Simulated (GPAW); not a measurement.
## K K-edge XANES of K2S (Fm-3m)

Aim: the near-edge shape at the K K edge of K2S (Fm-3m), and what the core hole does to it.

Main program and level: GPAW 26.7.0; X-ray absorption from dipole matrix elements to empty bands, plane-wave PAW LDA.

## (1) The starting structure

Symmetry: Fm-3m, No. 225, cubic system. Conventional cell: a = 7.391 Å, b = 7.391 Å, c = 7.391 Å, α = 90.00°, β = 90.00°, γ = 90.00°. Nearest to K lie 4 S at 3.20 Å. Nearest to S lie 8 K at 3.20 Å. Farther neighbours and most contacts between anions are not listed.

Structure file:

```cif
data_structure
_symmetry_space_group_name_H-M 'P 1'
_symmetry_Int_Tables_number 1
_cell_length_a 5.2262
_cell_length_b 5.2262
_cell_length_c 5.2262
_cell_angle_alpha 60.000
_cell_angle_beta 60.000
_cell_angle_gamma 60.000
_cell_volume 100.94
loop_
_atom_site_label
_atom_site_type_symbol
_atom_site_fract_x
_atom_site_fract_y
_atom_site_fract_z
_atom_site_occupancy
K1 K 0.75000 0.75000 0.75000 1
K2 K 0.25000 0.25000 0.25000 1
S3 S 0.00000 0.00000 0.00000 1
```

## (2) The field without a hole

The ground state comes first: it tells whether the system has a gap, which decides how the excited electron is treated.

The input, scf.py:

```python
import numpy as np
from ase import Atoms
from ase.parallel import parprint, paropen
from gpaw import GPAW, PW, FermiDirac, Mixer, MixerDif, setup_paths
from gpaw.test import gen
setup_paths.insert(0, '.')
gen('K', name='nch1s', xcname='LDA', corehole=(1, 0, 0), write_xml=True)
from gpaw.mpi import world
world.barrier()

atoms = Atoms('K2S',
    cell=[[0, 3.6955, 3.6955],
     [3.6955, 0, 3.6955],
     [3.6955, 3.6955, 0]],
    scaled_positions=[[0.75, 0.75, 0.75],
     [0.25, 0.25, 0.25],
     [0, 0, 0]],
    pbc=True)
atoms.calc = calc = GPAW(legacy_gpaw=True, mode=PW(430), xc='LDA', setups={0: 'nch1s'},
    kpts={'size': (6, 6, 6), 'gamma': True}, occupations=FermiDirac(0.05),
    charge=0, mixer=Mixer(0.1, 5, 50), maxiter=150,
    convergence={'density': 0.0001}, txt='scf.txt')
energy = atoms.get_potential_energy() + calc.get_reference_energy()
ef = calc.get_fermi_level()
out = dict(energy=energy, fermi=ef, forces=atoms.get_forces().tolist())
parprint(f'all-electron energy {energy:.4f} eV, Fermi level {ef:.4f} eV')
ev = np.array([[calc.get_eigenvalues(k, s) for k in range(len(calc.get_ibz_k_points()))] for s in range(calc.get_number_of_spins())])
out['homo'], out['lumo'], out['counts'] = ev[ev < ef].max(), ev[ev > ef].min(), sorted(set((ev < ef).sum((0, 2)).tolist()))
out['filled'] = (ev[:, 0] < ef).sum(1).tolist()
import json
with paropen('out.json', 'w') as f:
    json.dump(out, f)
```

Run with:

```
$ OMP_NUM_THREADS=1 mpirun -n 4 gpaw python scf.py
```

Numbers of over 12 decimals in the logs are rounded to 6 here.

Output:

```text
Input parameters:
  convergence: {density: 0.0001}
  kpts: {gamma: True,
         size: (6, 6, 6)}
  maxiter: 150
  mixer: {backend: pulay,
          beta: 0.1,
          method: separate,
          nmaxold: 5,
          weight: 50}
  mode: {ecut: 430.0,
         name: pw}
  occupations: {fixmagmom: False,
                name: fermi-dirac,
                width: 0.05}
  setups: {0: nch1s}

Initialize ...

[... PAW data sets ...]

Reference energy: -43505.923914  # eV

Spin-paired calculation

[... convergence settings ...]
Symmetries present (total): 24
  [... symmetry matrices ...]

216 k-points: 6 x 6 x 6 Monkhorst-Pack grid + [1/12,1/12,1/12]
16 k-points in the irreducible part of the Brillouin zone
       k-points in crystal coordinates                weights
   0:     0.00000000    0.00000000    0.00000000          1/216
   1:     0.16666667    0.16666667    0.00000000          6/216
   2:     0.16666667    0.16666667    0.16666667          8/216
   3:     0.33333333    0.16666667    0.16666667         12/216
   4:     0.33333333    0.33333333   -0.33333333         12/216
   5:     0.33333333    0.33333333    0.00000000          6/216
   6:     0.33333333    0.33333333    0.16666667         24/216
   7:     0.33333333    0.33333333    0.33333333          8/216
   8:     0.50000000    0.33333333   -0.33333333         24/216
   9:     0.50000000    0.33333333   -0.16666667         12/216
          ...
  15:     0.50000000    0.50000000    0.50000000          4/216

Wave functions: Plane wave expansion
  Cutoff energy: 430.000 eV
  Number of coefficients (min, max): 2027, 2085
  Pulay-stress correction: 0.000000 eV/Ang^3 (de/decut=0.000000)
  Using FFTW library
  Wavefunction extrapolation:
    Improved wavefunction reuse through dual PAW basis

Occupation numbers: Fermi-Dirac:
  width: 0.0500  # eV

Eigensolver
   Davidson(niter=2)

Densities:
  Coarse grid: 25*25*25 grid
  Fine grid: 50*50*50 grid
  Total Charge: 0.000000

Density mixing:
  Method: separate
  Backend: pulay
  Linear mixing parameter: 0.1
  old densities: 5
  Width of damping distribution: 1.1
  Damping of long wavelength oscillations: 50

[... Hamiltonian set-up ...]
Number of atoms: 3
Number of atomic orbitals: 14
Number of bands in calculation: 14
Number of valence electrons: 24
Bands to converge: occupied

... initialized

Initializing position-dependent things.

Density initialized from atomic densities
Creating initial wave functions:
  14 bands from LCAO basis set

                        K

             K

       S

Atomic positions and initial magnetic moments

Positions:
   0 K      5.543250    5.543250    5.543250    ( 0.0000,  0.0000,  0.0000)
   1 K      1.847750    1.847750    1.847750    ( 0.0000,  0.0000,  0.0000)
   2 S      0.000000    0.000000    0.000000    ( 0.0000,  0.0000,  0.0000)

Unit cell:
           periodic     x           y           z      points  spacing
  1. axis:    yes    0.000000    3.695500    3.695500    25     0.1707
  2. axis:    yes    3.695500    0.000000    3.695500    25     0.1707
  3. axis:    yes    3.695500    3.695500    0.000000    25     0.1707

  Lengths:   5.226226   5.226226   5.226226
  Angles:   60.000000  60.000000  60.000000

Effective grid spacing dv^(1/3) = 0.1862

iter:   1   -11.965916
iter:   2   -11.433747   -1.53  -1.09
iter:   3   -10.780792   -1.21  -1.18
iter:   4   -10.737091   -1.98  -1.41
iter:   5   -10.726419   -2.43  -1.59
iter:   6   -10.735620c  -2.47  -2.24
iter:   7   -10.723228   -3.13  -2.16
iter:   8   -10.722584   -3.94  -2.61
iter:   9   -10.724352c  -3.90  -2.93
iter:  10   -10.722625c  -3.98  -2.55
iter:  11   -10.722583c  -4.69  -3.26
iter:  12   -10.722586c  -5.75  -4.30c
iter:  13   -10.722586c  -6.75  -4.52c
iter:  14   -10.722586c  -7.63c -4.67c

Converged after 14 iterations.

Dipole moment: (-0.000000, -0.000000, -0.000000) |e|*Ang

Energy contributions relative to reference atoms: (reference = -43505.923914)

Kinetic:         -1.276614
Potential:       +3.264305
External:        +0.000000
XC:             -11.455948
Entropy (-ST):   -0.000000
Local:           -1.254328
SIC:             +0.000000
--------------------------
Free energy:    -10.722586
Extrapolated:   -10.722586

Showing only first 2 kpts
 Kpt  Band  Eigenvalues  Occupancy
  0    10      0.90870    2.00000
  0    11      0.90870    2.00000
  0    12      3.24000    0.00000
  0    13      8.40650    0.00000

  1    10      0.96360    2.00000
  1    11      0.96360    2.00000
  1    12      3.98641    0.00000
  1    13      8.20405    0.00000

Fermi level: 2.34564

Gap: 2.123 eV
Transition (v -> c):
  (s=0, k=12, n=11, [0.50, 0.50, 0.00]) -> (s=0, k=0, n=12, [0.00, 0.00, 0.00])
Direct/indirect transitions are different
Direct gap: 2.331 eV
Transition at: (s=0, k=0, n=11, [0.00, 0.00, 0.00])

Forces in eV/Ang:
  0 K     0.00000   -0.00000   -0.00000
  1 K     0.00000   -0.00000   -0.00000
  2 S     0.00000   -0.00000   -0.00000
Scalar-relativistic atomic LDA calculation for K (Potassium, Z=19)
Core hole in 1s state (1s occupation: 2.0)
600 radial gridpoints.
|------------------------------------------------|
|------------------------------------------------|
[... the atom generator's iteration count ...]

Energy contributions:
-------------------------
Kinetic:     +603.629459
XC:           -31.781403
Potential:  -1172.356607
-------------------------
Total:       -600.508551

state      eigenvalue         ekin         rmax
-----------------------------------------------
1s^2.0 :  -129.023652   173.465960        0.053
2s^2.0 :   -12.943555    28.374506        0.319
2p^6.0 :   -10.290743    27.445434        0.263
3s^2.0 :    -1.292727     5.171372        1.076
3p^6.0 :    -0.692304     4.089400        1.153
4s^1.0 :    -0.089213     0.396780        4.027
-----------------------------------------------
(units: Bohr and Hartree)

Generating PAW setup
Kinetic energy of the core from tauc = 570.654399
Cutoffs:
rc(s)=2.120
rc(p)=2.090
rc(d)=1.770
rc(vbar)=2.070
rc(comp)=2.090
rc(nct)=2.120

Kinetic energy of the core states: 568.353535
Charge: 0.0
Core electrons: 10.0
Valence electrons: 9.0
Pseudo-core charge: 0.000523
Shape function alpha=2.289
Pseudo-electron charge 7.262086
state    eigenvalue         norm
--------------------------------
3s(2) :    -1.292727     0.968078
4s(1) :    -0.089213     0.996153
3p(6) :    -0.692304     0.721542
*p    :     0.307696
*d    :     0.000000
--------------------------------

Diagonalizing with gridspacing h=0.050

state   all-electron     PAW
-------------------------------
3s:      -1.292727    -1.293301
3p:      -0.692304    -0.693571
*d:                    0.006385
*f:                    0.053587
-------------------------------
all-electron energy -43516.6465 eV, Fermi level 2.3456 eV
```

Run time: 3.9 s. Hardware: 4 MPI ranks of Arm Neoverse V2, shared host; peak memory 0.17 GiB.

The mesh shows a gap of 2.12 eV, so the hole is first treated in a charged cell, without the excited electron.

## (3) Spectrum without a core hole, K atom 1

Without a hole the spectrum is the empty density of states of the right symmetry on the absorber, weighted by matrix elements. It needs only the small cell and serves as the baseline. The data set with a hole of occupation 0 only carries the core orbital.

The absorber has 4 S at 3.20 Å (tetrahedral, site symmetry -43m).

The input, xas.py:

```python
import numpy as np
from ase import Atoms
from ase.parallel import parprint, paropen
from gpaw import GPAW, PW, FermiDirac, Mixer, MixerDif, setup_paths
from gpaw.test import gen
setup_paths.insert(0, '.')
gen('K', name='nch1s', xcname='LDA', corehole=(1, 0, 0), write_xml=True)
from gpaw.mpi import world
world.barrier()

atoms = Atoms('K2S',
    cell=[[0, 3.6955, 3.6955],
     [3.6955, 0, 3.6955],
     [3.6955, 3.6955, 0]],
    scaled_positions=[[0.75, 0.75, 0.75],
     [0.25, 0.25, 0.25],
     [0, 0, 0]],
    pbc=True)
atoms.calc = calc = GPAW(legacy_gpaw=True, mode=PW(430), xc='LDA', setups={0: 'nch1s'},
    kpts={'size': (6, 6, 6), 'gamma': True}, occupations=FermiDirac(0.02),
    charge=0, mixer=Mixer(0.1, 5, 50), maxiter=150,
    convergence={'density': 0.0001}, txt='scf.txt')
energy = atoms.get_potential_energy() + calc.get_reference_energy()
ef = calc.get_fermi_level()
out = dict(energy=energy, fermi=ef, forces=atoms.get_forces().tolist())
parprint(f'all-electron energy {energy:.4f} eV, Fermi level {ef:.4f} eV')
ev = np.array([[calc.get_eigenvalues(k, s) for k in range(len(calc.get_ibz_k_points()))] for s in range(calc.get_number_of_spins())])
out['homo'], out['lumo'], out['counts'] = ev[ev < ef].max(), ev[ev > ef].min(), sorted(set((ev < ef).sum((0, 2)).tolist()))
out['filled'] = (ev[:, 0] < ef).sum(1).tolist()

from ase.units import Ha
from gpaw.xas import dipole_matrix_elements
nb = int(calc.get_number_of_electrons() / 2) + 63
top, nb = nb, nb + 8 + nb // 12
nscf = calc.fixed_density(kpts={'size': (5, 5, 5), 'gamma': True}, nbands=nb,
    convergence={'bands': top, 'eigenstates': 1e-5}, maxiter=60, txt='nscf.txt')
cell = atoms.cell.array
ops = [cell.T @ U.T @ np.linalg.inv(cell.T) for U in nscf.wfs.kd.symmetry.op_scc]
filled = [12]  # bands filled in the ground state, by spin
E = np.arange(-25, 34, 0.1)
fwhm = np.interp(E, [4, 25], [0.9, 3.5])
Y, X, zero, highest = 0, 0, 1e9, 1e9
for spin in range(nscf.get_number_of_spins()):
    wfs = nscf.wfs
    A = dipole_matrix_elements(wfs.setups[0])
    eps = np.zeros((wfs.kd.nibzkpts, nb))
    d = np.zeros((3, A.shape[1], wfs.kd.nibzkpts, nb), complex)
    for kpt in wfs.kpt_u:
        if kpt.s == spin and 0 in kpt.P_ani:
            eps[kpt.k] = kpt.eps_n * Ha
            d[:, :, kpt.k] = (kpt.weight * wfs.nspins / 2) ** 0.5 * np.inner(A, kpt.P_ani[0])
    world.sum(eps)
    world.sum(d)
    T = np.einsum('amkn,bmkn->abkn', d, d.conj()).real
    T = sum(np.einsum('ai,ijkn,bj->abkn', R, T, R) for R in ops) / len(ops)
    empty = np.ones_like(eps, bool) & (np.arange(nb) >= filled[spin])
    zero, highest = min(zero, eps[empty].min()), min(highest, eps[:, top - 1].min())
    lines = [(eps, T, empty)] if spin == 0 else lines + [(eps, T, empty)]
for eps, T, empty in lines:
    f = np.einsum('aakn->akn', T).reshape(3, -1)
    x = eps.ravel() - zero
    w = np.interp(x, E, fwhm) / 2.35482
    g = np.exp(-0.5 * ((E[:, None] - x) / w) ** 2) / (w * (2 * np.pi) ** 0.5)
    Y = Y + (f * empty.ravel()) @ g.T
    X = X + (f * ~empty.ravel()) @ g.T
out.update(E=E.round(2).tolist(), xas=Y.tolist(), xes=X.tolist(), zero=zero, valid=highest - zero, nk=len(eps), nb=nb)
for i in range(0, len(E), 10):
    parprint(f'{E[i]:7.2f}', *(f'{v:10.3e}' for v in Y[:, i]))
import json
with paropen('out.json', 'w') as f:
    json.dump(out, f)
```

Run with:

```
$ OMP_NUM_THREADS=1 mpirun -n 4 gpaw python xas.py
```

Output:

```text
Input parameters:
  convergence: {density: 0.0001}
  kpts: {gamma: True,
         size: (6, 6, 6)}
  maxiter: 150
  mixer: {backend: pulay,
          beta: 0.1,
          method: separate,
          nmaxold: 5,
          weight: 50}
  mode: {ecut: 430.0,
         name: pw}
  occupations: {fixmagmom: False,
                name: fermi-dirac,
                width: 0.02}
  setups: {0: nch1s}

Initialize ...

[...]
*p    :     0.307696
*d    :     0.000000
--------------------------------

Diagonalizing with gridspacing h=0.050

state   all-electron     PAW
-------------------------------
3s:      -1.292727    -1.293301
3p:      -0.692304    -0.693571
*d:                    0.006385
*f:                    0.053587
-------------------------------
all-electron energy -43516.6465 eV, Fermi level 1.6825 eV
[...]
32.00  9.923e-07  9.923e-07  9.923e-07
  33.00  9.476e-07  9.476e-07  9.476e-07
[key lines of the parts left out:]
Converged after 14 iterations.
Dipole moment: (-0.000000, -0.000000, -0.000000) |e|*Ang
Free energy:    -10.722586
Fermi level: 1.68254
```

Elapsed: 10 s, on 4 MPI ranks; peak memory 0.2 GiB.

The K K spectrum, K atom 1, no core hole (energy from the lowest empty level; intensity scaled to a mean of 1 over the first 20 eV):

```
E (eV)  intensity
  -2.0       0.00
  -1.5       0.00
  -1.0       0.00
  -0.5       0.00
   0.0       0.00
   0.5       0.05
   1.0       0.27
   1.5       0.58
   2.0       0.38
   2.5       0.22
   3.0       0.56
   3.5       0.86
   4.0       0.87
   4.5       1.18
   5.0       1.76
   5.5       1.85
   6.0       1.56
   6.5       0.89
   7.0       0.46
   7.5       0.42
   8.0       0.43
   8.5       0.43
   9.0       0.61
   9.5       0.92
  10.0       1.19
  10.5       1.39
  11.0       1.60
  11.5       1.79
  12.0       1.80
  12.5       1.58
  13.0       1.28
  13.5       1.07
  14.0       0.97
  14.5       0.99
  15.0       1.08
  15.5       1.19
  16.0       1.27
  16.5       1.27
  17.0       1.23
  17.5       1.16
  18.0       1.10
  18.5       1.07
  19.0       1.04
  19.5       1.02
  20.0       1.01
  20.5       1.01
  21.0       1.03
  21.5       1.07
  22.0       1.13
  22.5       1.17
  23.0       1.20
  23.5       1.21
  24.0       1.21
  24.5       1.19
  25.0       1.16
  25.5       1.14
  26.0       1.12
  26.5       1.12
  27.0       1.12
  27.5       1.14
  28.0       1.14
  28.5       1.14
  29.0       1.12
  29.5       1.09
  30.0       1.06
  30.5       1.03
  31.0       1.00
  31.5       0.97
```

Main maxima below 30 eV (height): 1.6 eV (0.59), 5.3 eV (1.86), 11.8 eV (1.83), 16.3 eV (1.28) and 23.6 eV (1.21). A K edge sees empty p states on the absorber.

The same matrix elements for filled bands give the K K emission of K atom 1 (ground-state approximation; energy from the lowest empty level, largest value 1):

```
E (eV)  emission
-24.00      0.00
-23.25      0.00
-22.50      0.00
-21.75      0.00
-21.00      0.00
-20.25      0.00
-19.50      0.00
-18.75      0.00
-18.00      0.00
-17.25      0.00
-16.50      0.00
-15.75      0.04
-15.00      0.75
-14.25      0.58
-13.50      0.02
-12.75      0.00
-12.00      0.00
-11.25      0.01
-10.50      0.00
 -9.75      0.00
 -9.00      0.00
 -8.25      0.00
 -7.50      0.00
 -6.75      0.00
 -6.00      0.00
 -5.25      0.00
 -4.50      0.00
 -3.75      0.00
 -3.00      0.01
 -2.25      0.02
 -1.50      0.00
 -0.75      0.00
  0.00      0.00
  0.75      0.00
  1.50      0.00
  2.25      0.00
  3.00      0.00
```

Emission maxima: -14.6 eV (1.00).

## (4) Reference energy of the supercell

The photon energy needs a difference of total energies, so the cell and mesh of the coming hole run are first run without a hole.

scf.py: that of step 2 with these lines changed.

```diff
@@ -10,12 +10,21 @@
 
-atoms = Atoms('K2S',
-    cell=[[0, 3.6955, 3.6955],
-     [3.6955, 0, 3.6955],
-     [3.6955, 3.6955, 0]],
-    scaled_positions=[[0.75, 0.75, 0.75],
+atoms = Atoms('K8S4',
+    cell=[[-7.391, 0, 0],
+     [0, 0, 7.391],
+     [0, 7.391, 0]],
+    scaled_positions=[[0.25, 0.75, 0.75],
      [0.25, 0.25, 0.25],
-     [0, 0, 0]],
+     [0.75, 0.75, 0.25],
+     [0.75, 0.25, 0.75],
+     [0.75, 0.25, 0.25],
+     [0.75, 0.75, 0.75],
+     [0.25, 0.25, 0.75],
+     [0.25, 0.75, 0.25],
+     [0, 0, 0],
+     [0, 0.5, 0.5],
+     [0.5, 0, 0.5],
+     [0.5, 0.5, 0]],
     pbc=True)
 atoms.calc = calc = GPAW(legacy_gpaw=True, mode=PW(430), xc='LDA', setups={0: 'nch1s'},
-    kpts={'size': (6, 6, 6), 'gamma': True}, occupations=FermiDirac(0.05),
+    kpts={'size': (3, 3, 3), 'gamma': True}, occupations=FermiDirac(0.02),
     charge=0, mixer=Mixer(0.1, 5, 50), maxiter=150,
```

Run with:

```
$ OMP_NUM_THREADS=1 mpirun -n 4 gpaw python scf.py
```

Output:

```text
Input parameters:
  convergence: {density: 0.0001}
  kpts: {gamma: True,
         size: (3, 3, 3)}
  maxiter: 150
  mixer: {backend: pulay,
          beta: 0.1,
          method: separate,
          nmaxold: 5,
          weight: 50}
  mode: {ecut: 430.0,
         name: pw}
  occupations: {fixmagmom: False,
                name: fermi-dirac,
                width: 0.02}
  setups: {0: nch1s}

Initialize ...

[...]
3s(2) :    -1.292727     0.968078
4s(1) :    -0.089213     0.996153
3p(6) :    -0.692304     0.721542
*p    :     0.307696
*d    :     0.000000
--------------------------------

Diagonalizing with gridspacing h=0.050

state   all-electron     PAW
-------------------------------
3s:      -1.292727    -1.293301
3p:      -0.692304    -0.693571
*d:                    0.006385
*f:                    0.053587
-------------------------------
all-electron energy -174066.5856 eV, Fermi level 1.8576 eV
[key lines of the parts left out:]
Converged after 14 iterations.
Dipole moment: (-0.000000, -0.000000, -0.000000) |e|*Ang
Free energy:    -42.889973
Fermi level: 1.85757
```

Run time: 15 s. Hardware: 4 MPI ranks; peak memory 0.24 GiB.

Reference energy: -174066.586 eV with the cores included.

[end of part 1 of 3]

[Banner, clock and machine lines of the logs are left out without a mark of their own.]

[Logs are printed without paths, hosts, clocks, repeated set-up lines and the standing remarks that a program may print on its own settings, such as how far it seeks lower states.]

[Hosts, paths, dates, database ids (printed as entryN), source tags and the programs' standing remarks are cut or masked in the printed files.]

[Lists of maxima count a maximum above −3 eV only where it reaches 4 % of the highest in the window and stands out from its surroundings by 2 % of it (1.5 % where it reaches 55 %); shoulders and weaker maxima are passed over, and of the rest the first, up to two pre-edge ones and the few strongest are named.]
